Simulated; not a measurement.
**Quasiparticle gap of B2O3 (Cmc2_1)**

How far does one-shot GW move the LDA gap of B2O3 (Cmc2_1)?

Calculated with an electronic-structure code; LDA, then G0W0 on it, plane waves, PAW.

### Step 1. Starting point

It takes space group Cmc2_1 (No. 36, orthorhombic). Conventional cell: a = 7.817 Å, b = 4.618 Å, c = 4.133 Å, α = 90.00°, β = 90.00°, γ = 90.00°. Nearest to B lie 4 O at 1.38 to 1.51 Å. Nearest to O lie 2 B at 1.38 Å. O has 3 B at 1.50 to 1.51 Å nearest. Farther neighbours and most contacts between anions are not listed.

The cell and positions are those that the Materials Project relaxed with its own functionals (PBE, PBE+U or r2SCAN), kept fixed. At the settings of the band run the largest force is still 0.20 eV/Å.

The logs state that the PAW files were generated under PBE.

### Step 2. Bands along the symmetry lines

Levels along a band path and on the mesh show where this functional puts the band edges.

This step: DFT, LDA, plane waves, PAW; PAW set soft_1.

input.yaml reads:

```yaml
crystal:
  lattice:
    - [3.9086529575, -2.3092248122, 0.0]
    - [3.9086529575, 2.3092248122, 0.0]
    - [0.0, 0.0, 4.1334285]
  atoms:
    - { symbol: B, position: [0.32444873, 0.00555993, 0.43220547] }
    - { symbol: B, position: [0.67555127, 0.99444007, 0.93220547] }
    - { symbol: B, position: [0.00555993, 0.32444873, 0.93220547] }
    - { symbol: B, position: [0.99444007, 0.67555127, 0.43220547] }
    - { symbol: O, position: [0.24511893, 0.75488107, 0.49981437] }
    - { symbol: O, position: [0.75488107, 0.24511893, 0.99981437] }
    - { symbol: O, position: [0.66052302, 0.92112219, 0.58158635] }
    - { symbol: O, position: [0.33947698, 0.07887781, 0.08158635] }
    - { symbol: O, position: [0.92112219, 0.66052302, 0.08158635] }
    - { symbol: O, position: [0.07887781, 0.33947698, 0.58158635] }
kpoints:
  mp_grid: { grid: [6, 6, 6] }
  band_path:
    path:
      - [[0.0, 0.0, 0.0], [0.5, 0.5, 0.0], [0.6627394, 0.3372606, 0.0]]
      - [[0.3372606, -0.3372606, 0.0], [0.0, 0.0, 0.0], [0.0, 0.0, -0.5], [0.3372606, -0.3372606, -0.5]]
      - [[0.6627394, 0.3372606, -0.5], [0.5, 0.5, -0.5], [0.5, 0.5, 0.0]]
      - [[0.0, 0.0, 0.0], [0.5, 0.0, 0.0], [0.5, 0.0, -0.5], [0.0, 0.0, -0.5], [0.5, 0.5, -0.5]]
    npoints: 10
hamiltonian:
  xc: lda
  pseudopotentials: { kind: paw, paw: { folder: soft_1 }, xc_functional: pbe }
scf:
  occupations: { method: fermi_dirac, width: 0.02 }
  n_extra_bands: 7
output:
  eigenvalues: true
  forces: true
  stress: true
  write_density: true
  write_potential: true
  elf: true
  volumetric_format: npy
```

Launch:

```sh
> dft run input.yaml --threads 3 --pin off --max-ram 92160MiB --backend cuda --events-out ev --progress --plain --runs-dir out --devices 1 --max-vram 13GiB
```

Numbers of over 12 decimals in the logs are rounded to 6 here.

What it wrote:

```text
scf.n_extra_bands = 7 over 24 filled bands (N_el = 48.0): the run solves 31 bands
GPUs: using 1 of 1 available (devices: 1).
Engine: dft, x86_64-unknown-linux-gnu
Pseudopotentials: kind: paw
Pseudopotential: B, paw, valence charge 3, recommended cutoff 420 eV (normal), soft_1/B.paw
Pseudopotential: O, paw, valence charge 6, recommended cutoff 420 eV (normal), soft_1/O.paw
Functional definition: SPW92
  exchange = slater_x
  correlation = pw_c
device memory: the entry about to start is reckoned to put 2.3 GiB on a device that reports 34.1 GiB free (of which the cap on the GPU budget leaves the run 13.0 GiB)
GPU FFT provider: cuFFT
GPU libraries: cuBLAS 13.8.2, cuFFT 12.4.0, cuSOLVER 12.3.4
Crystal: 10 atoms, lattice volume = 74.616 Å³
Basis set: ecut = 420 eV, 1459 PW (Γ)
Bands: 31, of which v1, the nominal top of the filled ones, is band 24 counted from 1 (23 counted from 0)
Symmetry: 4 space group operations
Space group: Cmc21 (ITA 36), of the structure as read, at distance tolerance 4.2e-5 Å
k-points: 52 of 216 (time reversal used)
Non-local potential: B, projectors of the file, l = 0: 2, l = 1: 2, l = 2: 1
Non-local potential: O, projectors of the file, l = 0: 2, l = 1: 2, l = 2: 1
PAW form: soft (Blöchl's): semilocal exchange-correlation on the pseudo side does not see the compensation charge
PAW frozen core: B, regenerated for the run's functional, and the local potential with it (the file was generated under x = pbe(κ = 0.804, μ = 0.219515), c = pbe(β = 0.066725))
PAW frozen core: O, regenerated for the run's functional, and the local potential with it (the file was generated under x = pbe(κ = 0.804, μ = 0.219515), c = pbe(β = 0.066725))
PAW one-centre angular grid: B, 110 points (default); XC on 64 Gauss nodes
PAW one-centre angular grid: O, 110 points (default); XC on 64 Gauss nodes
Initial density: superposition of atomic densities (chi_scale 0.1, normalization cell, long waves kept (reshape's long-wave potential 0.03 eV rms))
Initial wavefunctions: pseudopotential atomic-orbital guess
GPU buffer pool allocated for 30720 grid points (all kernels)
GPU transforms: local potential and band sums: pruned to the plane-wave sphere, on 32×32×27
Functional: x = slater, c = lda
SCF iter   1: F=—  HF=-3943.492542 eV  |F-HF|=—  |Δ(HF+E_count)|=         —  Δρ=1.30e-1  dr2=9.49e0  ethr=3.10e-3  ⟨swp⟩=6.5  Hψ=7464  notcnv=0
preconditioner: auto → Resta (q_TF=auto, 2.535 Å⁻¹)  ε∞=3.4  [insulator: Δε(μ)=9.662 eV  Ē_g=19.284 eV  σ=0.020 eV  W_gap=1.00  n_scr=20 (ndim 8)  ℏωp=29.8 eV  f_vac=0.007  D(μ)=0.00/eV (n_scr^D=0)  ε∞_Penn≈3.4]
SCF iter   2: F=—  HF=-3940.856959 eV  |F-HF|=—  |Δ(HF+E_count)|=    2.64e0  Δρ=4.77e-2  dr2=9.26e-1  ethr=3.10e-3  ⟨swp⟩=3.0  Hψ=3706  notcnv=0  defer=104
SCF iter   3: F=—  HF=-3940.616485 eV  |F-HF|=—  |Δ(HF+E_count)|=   2.40e-1  Δρ=2.05e-2  dr2=2.03e-1  ethr=1.93e-3  ⟨swp⟩=2.0  Hψ=2285  notcnv=0  defer=104
SCF iter   4: F=—  HF=-3940.558970 eV  |F-HF|=—  |Δ(HF+E_count)|=   5.75e-2  Δρ=2.58e-3  dr2=2.30e-3  ethr=4.24e-4  ⟨swp⟩=3.1  Hψ=2819  notcnv=0  defer=104
SCF iter   5: F=—  HF=-3940.559710 eV  |F-HF|=—  |Δ(HF+E_count)|=   7.40e-4  Δρ=1.22e-3  dr2=6.49e-4  ethr=4.79e-6  ⟨swp⟩=2.0  Hψ=3174  notcnv=0  defer=104
SCF iter   6: F=—  HF=-3940.559696 eV  |F-HF|=—  |Δ(HF+E_count)|=   1.43e-5  Δρ=2.05e-4  dr2=2.29e-5  ethr=1.35e-6  ⟨swp⟩=2.0  Hψ=2468  notcnv=0  defer=104
SCF iter   7: F=—  HF=-3940.559864 eV  |F-HF|=—  |Δ(HF+E_count)|=   1.68e-4  Δρ=3.44e-5  dr2=8.86e-7  ethr=4.77e-8  ⟨swp⟩=2.0  Hψ=2487  notcnv=0  defer=104
SCF iter   8: F=-3940.559864 eV  HF=-3940.559864 eV  |F-HF|=3.95e-9  |Δ(HF+E_count)|=   2.71e-7  Δρ=7.04e-6  dr2=4.02e-8  ethr=2.08e-10  ⟨swp⟩=17.0  Hψ=13475  notcnv=0
SCF 1 converged in 8 iterations: F = -3940.559864 eV  dr2 = 4.02e-8
  greatest PAW one-centre occupation: 0.855 electrons in one spin orbital (limit 2), on the O atom at site 5 (counted from 0), in its partial waves of l = 0
device memory: the entry about to start is reckoned to put 1.3 GiB on a device that reports 31.8 GiB free (of which the cap on the GPU budget leaves the run 13.0 GiB)
NSCF: frozen V_eff on 114 k-points
SCF converged after 8 iterations
Free energy (F): -3940.559864 eV
Harris-Foulkes:  -3940.559864 eV  (|F-HF|=3.95e-9)
Internal energy: -3940.559864 eV  (E = F + TS)
E sigma→0 (E₀):  -3940.559864 eV
Fermi energy:    9.790505 eV
--- Per-component energies (eV) ---
  E_band       = -121.887156
  E_kinetic    = 1219.435496
  E_local      = -2405.196964  (includes V_loc(G=0)·N_el)
  E_nonlocal   = 363.162585
  E_hartree    = 841.541091
  E_xc         = -550.738703
  E_vxc        = -694.503131  (∫ρ·V_xc dr)
  E_paw        = -1206.389527  (= ΣΔE_a)
  E_vpaw       = -287.873156  (= ΣTr[D̂ρ^β])
  E_aug_tail   = 0.005058  (compensation charges beyond the density's cutoff)
  E_ewald      = -2203.143767
  E_core_change = 0.764866  (= ΣΔE_core)
  E_smearing   = -0.000000  (= −TS)
  E_closure    = 0.000000  (closes the sum)
  Σ components = -3940.559864   (vs F -3940.559864, Δ=0.00e0)
--- Forces (eV/Å), atoms counted from 1 ---
  atom   1  B      0.03115449     0.02291073     0.03064192
  atom   2  B     -0.03115449    -0.02291073     0.03064192
  atom   3  B      0.03115449    -0.02291073     0.03064192
  atom   4  B     -0.03115449     0.02291073     0.03064192
  atom   5  O      0.00000000     0.16901633    -0.09870998
  atom   6  O      0.00000000    -0.16901633    -0.09870998
  atom   7  O     -0.06654804    -0.05708956     0.01870923
  atom   8  O      0.06654804     0.05708956     0.01870923
  atom   9  O     -0.06654804     0.05708956     0.01870923
  atom  10  O      0.06654804    -0.05708956     0.01870923
  max |Σ_I F_I| component: 1.54e-5 eV/Å
--- Stress (GPa, compression-positive) ---
       -6.233597       0.000000      -0.000000
        0.000000      -6.224022       0.000000
       -0.000000       0.000000      -6.507766
  P = ⅓ Tr σ = -6.3218 GPa (-63.218 kbar)
--- Band table (eV; the first three rows and the last of 52) ---
  k-point 0: bands = [... 20 lower, 4.1366, 4.9244, 5.2559, 5.2843, 13.9641, 14.5255, 15.0457, 15.8887, ... 3 higher]
  k-point 1: bands = [... 20 lower, 4.4982, 4.5963, 5.2743, 5.3707, 14.4204, 14.7654, 15.2256, 15.7335, ... 3 higher]
  k-point 2: bands = [... 20 lower, 4.5565, 4.8273, 5.3336, 5.5375, 14.8512, 14.8831, 15.3682, 15.4247, ... 3 higher]
  k-point 51: bands = [... 20 lower, 4.2808, 4.2808, 5.0317, 5.0317, 14.7992, 14.7992, 15.0182, 15.0182, ... 3 higher]
```

Wall time 12 s (1 × NVIDIA H100 80GB HBM3 (shared by 6 runs) with 3 threads of AMD EPYC 7R13 (Zen 3), shared host); peak memory 0.88 GiB; 11 s of CPU time.

Reading the cycles: dr2 is the Hartree energy of the density residual (eV), the measure of convergence; HF is the Harris–Foulkes estimate of the energy, which meets the free energy F at convergence.

This step gave:

```
pressure             : -6.322 GPa
filled bands         : 24
gap                  : 8.388 eV
valence top at       : k = (0.167, -0.167, 0.333)
conduction bottom at : Γ
least direct gap     : 8.680 eV
```

Over mesh and path the gap is 8.388 eV, from k = (0.167, -0.167, 0.333) to k = Γ. The least direct gap found is 8.680 eV, at k = Γ. The pressure in this cell is -6 GPa; the cell is kept.

The electronic bands at the labelled points (eV, zero at the top of the highest nominally filled band):

```csv
point,band 21,band 22,band 23,band 24,band 25,band 26,band 27,band 28
Γ,-1.44,-0.65,-0.32,-0.29,8.39,8.95,9.47,10.31
halfway,-1.08,-0.71,-0.54,-0.49,8.88,8.89,9.17,10.48
Y,-0.92,-0.80,-0.78,-0.45,9.00,9.37,9.53,10.08
halfway,-0.99,-0.90,-0.85,-0.48,8.76,9.20,10.16,10.26
F0,-1.16,-0.87,-0.82,-0.41,8.65,9.39,10.16,11.07
jump to Δ0,-1.16,-0.87,-0.82,-0.41,8.65,9.39,10.16,11.07
halfway,-1.57,-0.77,-0.72,-0.10,9.14,9.23,9.69,10.26
Γ,-1.44,-0.65,-0.32,-0.29,8.39,8.95,9.47,10.31
halfway,-1.06,-0.86,-0.30,-0.11,9.32,9.46,9.61,9.73
Z,-0.84,-0.84,-0.05,-0.05,8.84,8.84,10.46,10.46
halfway,-1.06,-1.06,-0.11,-0.11,9.12,9.12,10.09,10.09
B0,-1.16,-1.16,-0.43,-0.43,9.22,9.22,9.81,9.81
jump to G0,-1.16,-1.16,-0.43,-0.43,9.22,9.22,9.81,9.81
halfway,-1.43,-1.43,-0.51,-0.51,9.20,9.20,9.56,9.56
T,-1.30,-1.30,-0.54,-0.54,9.22,9.22,9.44,9.44
halfway,-1.14,-0.99,-0.72,-0.47,9.08,9.13,10.06,10.07
Y,-0.92,-0.80,-0.78,-0.45,9.00,9.37,9.53,10.08
jump to Γ,-1.44,-0.65,-0.32,-0.29,8.39,8.95,9.47,10.31
halfway,-1.48,-0.65,-0.59,-0.23,8.97,9.24,9.44,10.40
S,-1.43,-0.81,-0.47,-0.24,9.44,9.53,9.57,10.31
halfway,-0.84,-0.76,-0.43,-0.28,8.93,9.20,9.96,10.27
R,-0.57,-0.57,-0.36,-0.36,9.32,9.32,10.16,10.16
halfway,-0.92,-0.92,-0.10,-0.10,9.05,9.05,10.31,10.31
Z,-0.84,-0.84,-0.05,-0.05,8.84,8.84,10.46,10.46
halfway,-1.07,-1.07,-0.17,-0.17,8.96,8.96,10.07,10.07
T,-1.30,-1.30,-0.54,-0.54,9.22,9.22,9.44,9.44
```

Valence density in the ac plane of the conventional cell at fractional y = 0.130, with atoms of B and O within 0.2 Å of it. It is the smooth field of the valence electrons, not physical close to the nuclei.

Ten steps, logarithmic in the rise over the least value, from '_' (0.0 e/Å³) to '@' (7.5 e/Å³), each cell a mean:
```
__::==%%@@@@##==--==****++----++%%@@@@**--..
..::==##@@%%**--::::====--::::++%%@@%%**--..
::::==++****==::......::......--++****==--::
========++==--..______________::--++++======
****++======--..____________..::--====++++**
##**++======--::..__________..::--====++++##
**++==--------::..__________..::--------==++
----::::::::::....____..__....::::::::::::--
........::::::....::::--::....::::::::......
__..::--====--::::--++++==--::--==++==--..__
__..--**%%##**----==**##++----==##%%##++::__
```
Columns run along a (7.8 Å), rows up along c (4.1 Å), edges of the conventional cell, whose origin can differ from the input's. Atoms in or near the plane, at fractional coordinates: B at (0.17, 0.57), B at (0.83, 0.57), O at (0.21, 0.92), O at (0.79, 0.92).

ELF in the ac plane of the conventional cell at fractional y = 0.130, with atoms of B and O within 0.2 Å of it. It is the smooth field of the valence electrons, not physical close to the nuclei.

Ten even steps from '_' (0.01) to '@' (0.85), each cell a mean:
```
__::##@@++**%%++::**@@@@%%--::##%%++##@@==__
__..**%%##%%%%==..==%%@@**..::##%%##%%%%--__
::..==%%@@@@**::__..====::__..==%%@@@@**::::
##**==--++==::________________..--++==--++**
%%@@++____::....______________..::..__--%%%%
%%@@**::::--::....__________..::::--..==%%@@
%%##==::::::......__________....::::::--**%%
**==..______________....______________..::++
..______..______..::++**==..______________..
____::++**++==::::**%%@@##==..--==++**==..__
__..**@@%%%%%%==::##@@@@%%==::**%%%%@@%%==__
```
Columns run along a (7.8 Å), rows up along c (4.1 Å), edges of the conventional cell, whose origin can differ from the input's. Atoms in or near the plane, at fractional coordinates: B at (0.17, 0.57), B at (0.83, 0.57), O at (0.21, 0.92), O at (0.79, 0.92).

[end of part 1 of 2]

[Paths, hosts, dates, memory and timing lines, banners, echoed tables and standing remarks are left out of the program output.]

[Logs are printed without paths, hosts, clocks, repeated set-up lines and the standing remarks that a program may print on its own settings, such as how far it seeks lower states.]

[Runs of the session that timed out or met a known fault of the program may be left out.]

[Cells called generated may have been cut or substituted from an entry of the Crystallography Open Database or the Materials Project.]

[Hosts, paths, dates, database ids (printed as entryN), source tags and the programs' standing remarks are cut or masked in the printed files.]

[Where an RPA ε∞ is given, it is that of the G0W0 mesh and is not shown converged in it. Names of k-points follow the symmetry that the program found, which can be lower than the space group named. Band edges on a path are those of the sampled points; other points can move an edge, and change direct to indirect where valleys lie close.]

[Hybrid gaps are those of their k-mesh and are not shown converged in it.]
